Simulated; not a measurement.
# Wachtman's law for the bulk modulus of cubic boron arsenide up to 800 K

Cubic boron arsenide conducts heat exceptionally well and is studied as a heat spreader for power electronics. Thermal-stress calculations for such a part need its stiffness at working temperature, preferably as a short formula. We ask which parameters Wachtman's law takes when fitted to computed isothermal bulk moduli from 300 to 600 K, what temperature coefficient follows at 300 K, and whether the law can be carried to 800 K.

## From the free energy to the softening

In the quasi-harmonic approximation the frequencies $\omega_i$ depend on volume alone. For $N$ atoms in volume $V$,

$$F(V,T)=\Phi(V)+k_BT\sum_i\ln\left(1-e^{-\hbar\omega_i/k_BT}\right),$$

where $\Phi$ holds the static and zero-point energies. The first simplification gives all modes one Grüneisen parameter, $\gamma=-d\ln\omega_i/d\ln V$. The thermal pressure is then

$$P_{th}=\frac{\gamma}{V}\sum_i\frac{\hbar\omega_i}{e^{\hbar\omega_i/k_BT}-1}=\frac{\gamma U}{V},$$

with $U$ the thermal energy. The modulus has two parts:

$$B=V\frac{\partial^2F}{\partial V^2}=V\Phi''-V\left(\frac{\partial P_{th}}{\partial V}\right)_T .$$

At zero external pressure the thermal pressure holds the cold lattice under an equal tension. To first order in $U$, with $B_0'$ the pressure derivative of the cold modulus,

$$V\Phi''=B_0-B_0'\frac{\gamma U}{V}.$$

For the second part, let $q=d\ln\gamma/d\ln V$. Since $U$ is homogeneous of first degree in the frequencies and $T$ together, $\sum_i\omega_i\,\partial U/\partial\omega_i=U-TC_V$, and so $V(\partial U/\partial V)_T=-\gamma(U-TC_V)$. Collecting terms,

$$B_0-B=\frac{\gamma}{V}\left[(B_0'-1+q-\gamma)U+\gamma TC_V\right].$$

A Debye spectrum gives

$$U=9Nk_BT\left(\frac{T}{\theta}\right)^3\int_0^{\theta/T}\frac{x^3}{e^x-1}\,dx .$$

At low temperature the integral tends to $\pi^4/15$, so $U=\tfrac{3\pi^4}{5}Nk_BT^4/\theta^3$ and $TC_V=4U$. At high temperature the integrand is $x^2-x^3/2+x^4/12-\dots$, which integrates to

$$U=3Nk_B\left(T-\frac{3\theta}{8}+\frac{\theta^2}{20T}-\dots\right),\qquad TC_V\to3Nk_BT .$$

Anderson's argument replaces the bracket by a constant times $U$, which is right only roughly, because the ratio $TC_V/U$ changes with temperature. Wachtman's form imitates the result:

$$B=B_0-b_WT\,e^{-T_0/T}\;\to\;B_0+b_WT_0-b_WT .$$

It is flat at low temperature, although the exponential dies faster than $T^4$, and linear at high temperature. Matching the asymptote of the full bracket gives

$$T_0=\frac{3\theta}{8}\left(1-\frac{\gamma}{B_0'-1+q}\right),$$

which is of the order of $3\theta/8$. In a real spectrum $\theta$ is weighted towards the modes that soften $B$.

With moduli in GPa and temperatures in K, logarithms give a straight line:

$$Y=\ln\frac{10^3(B_0-B)}{T}=a+bX,\quad X=\frac{10^3}{T},\quad a=\ln(10^3b_W),\quad b=-\frac{T_0}{10^3}.$$

The Debye energy itself is not quite straight in this plot:

$$\ln\frac{U}{3Nk_BT}=-\frac{3\theta}{8T}-\left(\frac{9}{128}-\frac1{20}\right)\frac{\theta^2}{T^2}+\dots$$

The quadratic term, about $-0.02(\theta/T)^2$, bends the curve downwards. A line fitted to colder rows should therefore lie slightly above it at hotter ones.

## The computed moduli

The starting structure for the calculations came from the Crystallography Open Database.

| quantity | symbol | value | unit | origin |
| --- | --- | --- | --- | --- |
| bulk modulus at zero temperature, zero-point motion included | $B_0$ | 128.75 | GPa | computed [1] |
| withheld temperature | $T^*$ | 800 | K | setting of the series |
| modulus at 500 K (from the table) | $B_1$ | 125.15 | GPa | computed [1] |
| modulus at 600 K (from the table) | $B_2$ | 124.02 | GPa | computed [1] |

[1] Computed: unnamed code, DFT PBE, scalar-relativistic, plane waves, PAW.

Three further temperatures of the series are listed here but not fitted.

Further members of the series, neither fitted nor withheld (colder, or next to the withheld row) (computed: unnamed code, DFT PBE, scalar-relativistic, plane waves, PAW):

| T (K) | B (GPa) |
| --- | --- |
| 100 | 128.64 |
| 200 | 128.11 |
| 700 | 122.87 |

At 100 K the fall from $B_0$ is only 0.11 GPa, so a change of 0.01 GPa in it shifts $Y$ by about 0.1. The onset is also where a single exponential is least suitable.

## Fitting the line

Fitted rows; u = X less its mean, w = Y less its mean; the sums of the last two columns are S_xx and S_xy (computed: unnamed code, DFT PBE, scalar-relativistic, plane waves, PAW):

| T (K) | B (GPa) | X | Y | u | w | u² | u·w |
| --- | --- | --- | --- | --- | --- | --- | --- |
| 300 | 127.25 | 3.333 | 1.609 | 0.9580 | −0.2622 | 0.9178 | −0.25119 |
| 400 | 126.24 | 2.500 | 1.837 | 0.1250 | −0.0342 | 0.0156 | −0.00428 |
| 500 | 125.15 | 2.000 | 1.974 | −0.3750 | 0.1028 | 0.1406 | −0.03855 |
| 600 | 124.02 | 1.667 | 2.065 | −0.7080 | 0.1938 | 0.5013 | −0.13721 |
| sum |  | 9.500 | 7.485 |  |  | 1.5753 | −0.43123 |
| mean |  | 2.3750 | 1.8712 |  |  |  |  |

Minimising the sum of squared residuals gives

$$b=\frac{S_{xy}}{S_{xx}}=\frac{-0.43123}{1.5753}=-0.2737,$$

$$a=\bar Y-b\bar X=1.8712+0.2737\times2.3750=2.5212 .$$

Residuals of the line, Y less (intercept + slope × X) (arithmetic):

| X | Y | line | residual |
| --- | --- | --- | --- |
| 3.333 | 1.609 | 1.6090 | 0.0000 |
| 2.500 | 1.837 | 1.8369 | 0.0001 |
| 2.000 | 1.974 | 1.9738 | 0.0002 |
| 1.667 | 2.065 | 2.0649 | 0.0001 |

The residuals are below the last printed digit of $Y$. The rounding error of that digit is therefore taken as the scatter, in place of $s^2=\sum r_i^2/(n-2)$, giving $s=3.0\times10^{-4}$.

The parameters of the law are

$$b_W=e^{2.5212}\ \text{MPa/K}=12.4\ \text{MPa/K},\qquad T_0=-10^3\times(-0.2737)\ \text{K}=274\ \text{K}.$$

## Modulus and coefficient at 300 K

With $e^{-274/300}=0.4012$,

$$B_{300}=128.75-12.4\times10^{-3}\times300\times0.4012=127.3\ \text{GPa}.$$

Differentiating the law gives $dB/dT=-b_We^{-T_0/T}(1+T_0/T)$, hence

$$\mathrm{TC}_B=\frac{-0.004975\times(1+274/300)}{127.3}\times10^6=-74.8\ \text{in units of }10^{-6}/\text{K}.$$

## Prediction for 800 K

Here $X^*=10^3/800=1.250$, and

$$\Delta B^*=\frac{800\,e^{2.5212-0.3421}}{10^3}=\frac{800\,e^{2.179}}{10^3}=7.07\ \text{GPa},$$

so the predicted modulus is $128.75-7.07=121.68$ GPa. We use $a$ and $b$ here because rounding $b_W$ to three figures can alone move the fall by about 0.03 GPa.

For contrast, a straight line through the moduli at 500 and 600 K gives

$$\Delta B^*_{\rm lin}=4.730+0.01130\times200=6.99\ \text{GPa}.$$

The error of a predicted $Y$ combines the scatter of a new row, the error of the mean, and the error of the slope multiplied by the distance from the centre of the data:

$$\sigma_{\rm pred}=s\sqrt{1+\frac1n+\frac{(X^*-\bar X)^2}{S_{xx}}}=3.0\times10^{-4}\sqrt{1+\frac14+0.8034}=4.3\times10^{-4}.$$

| step | symbol | value | unit |
| --- | --- | --- | --- |
| slope | $b$ | −0.2737 | – |
| intercept | $a$ | 2.5212 | – |
| scatter about the line | $s$ | 3.0×10⁻⁴ | – |
| limiting slope b | $b_W$ | 12.4 | MPa/K |
| Wachtman temperature | $T_0$ | 274 | K |
| modulus at 300 K | $B_{300}$ | 127.3 | GPa |
| temperature coefficient (1/B)dB/dT at 300 K | $\mathrm{TC}_B$ | −74.8 | 10⁻⁶/K |
| X at the withheld temperature | $X^*$ | 1.250 | – |
| predicted fall B₀ − B, Wachtman | $\Delta B^*$ | 7.07 | GPa |
| predicted fall, straight line through the two hottest fitted rows | $\Delta B^*_{\rm lin}$ | 6.99 | GPa |
| standard error of Y at the withheld row | $\sigma_{\rm pred}$ | 4.3×10⁻⁴ | – |

## How far the law and the moduli can be trusted

| quantity | this estimate | held against | unit | estimate less reference |
| --- | --- | --- | --- | --- |
| fall of the modulus at 800 K, Wachtman | 7.07 | 7.04 (a) | GPa | +0.030 (+0.4 %) |
| the same, straight line | 6.99 | 7.04 (a) | GPa | −0.050 (−0.7 %) |
| modulus at 300 K, against measurement (literature experimental value) | 127.3 | 148 (b) | GPa | −20.7 (−14.0 %) |

(a) Full calculation of the withheld temperature, by the program, DFT PBE, scalar-relativistic, plane waves, PAW.

(b) Measured: "Basic Physical Properties of Cubic Boron Arsenide" (2019, arXiv:1911.11281); earlier experiment; literature value quoted in a summary table.

The first two comparisons test the law alone, since the reference at 800 K is a quasi-harmonic calculation of the same kind as the fitted rows. Wachtman's law overestimates the fall by 0.030 GPa, or 0.4 %. This is many times $\sigma_{\rm pred}$, but that error counts only the rounding of $Y$ and omits the rounding of the moduli behind it. The fitted rows enter the prediction with weights $1/n+(X^*-\bar X)u_i/S_{xx}$, roughly −0.4, 0.2, 0.5 and 0.8 from cold to hot. If every modulus were rounded in the worst direction, the total could approach 0.03 GPa; a typical combination gives about 0.01 GPa.

The miss is thus probably real, though barely resolved. Its sign is that of the Debye curvature derived above. Such a bend should also show faintly among the fitted rows, where the residuals show none, though the rounding of the moduli could hide it. This cause is therefore argued, not shown: the wide gap between the acoustic and optical branches of BAs makes a single $\theta$ crude, and in the full calculation the mean Grüneisen parameter rises with temperature, whereas the derivation holds one $\gamma$ for all modes.

The straight line errs the other way, by 0.050 GPa, because the softening is still gathering pace: the modulus drops by 1.13 GPa from 500 to 600 K and by slightly more from 600 to 700 K. For engineering use either extrapolation to 800 K would do. Neither tests explicit anharmonicity at fixed volume, which the calculations leave out and which matters more as the crystal gets hotter.

The measured modulus is a different matter. The estimate at 300 K is 20.7 GPa, or 14.0 %, too low, and the fit is not to blame, since the computed modulus there is already 127.25 GPa. The PBE functional tends to make crystals too large and too soft. That agrees with the sign of the miss, but how much of its size comes from the functional is not shown here. If the measurement was acoustic, its value is adiabatic and exceeds the isothermal one by the factor $1+\alpha\gamma T$, with $\alpha$ the volume expansion coefficient; this is well under 1 % here. Part of the miss may also lie in the reference, an earlier result quoted at second hand, whose method and uncertainty are not used here.

This doubt passes into the temperature coefficient. At fixed $dB/dT$ it varies as $1/B$, so if the measured modulus is right, the magnitude found here is too large by roughly a sixth, even though the law reproduces the computed series closely.

Wall times in the study that this comes from, which may hold more runs than are used here (PBE, BAs, 2 atoms, k-mesh 12×12×12), all on 4 threads of Arm Neoverse V2, shared host:

| run | cutoff | q-mesh | wall time |
| --- | --- | --- | --- |
| cell relaxation | 420 eV | – | 4.3 s |
| DFPT phonons and thermal expansion | 487.2 eV | 4×4×4 | 12 min |
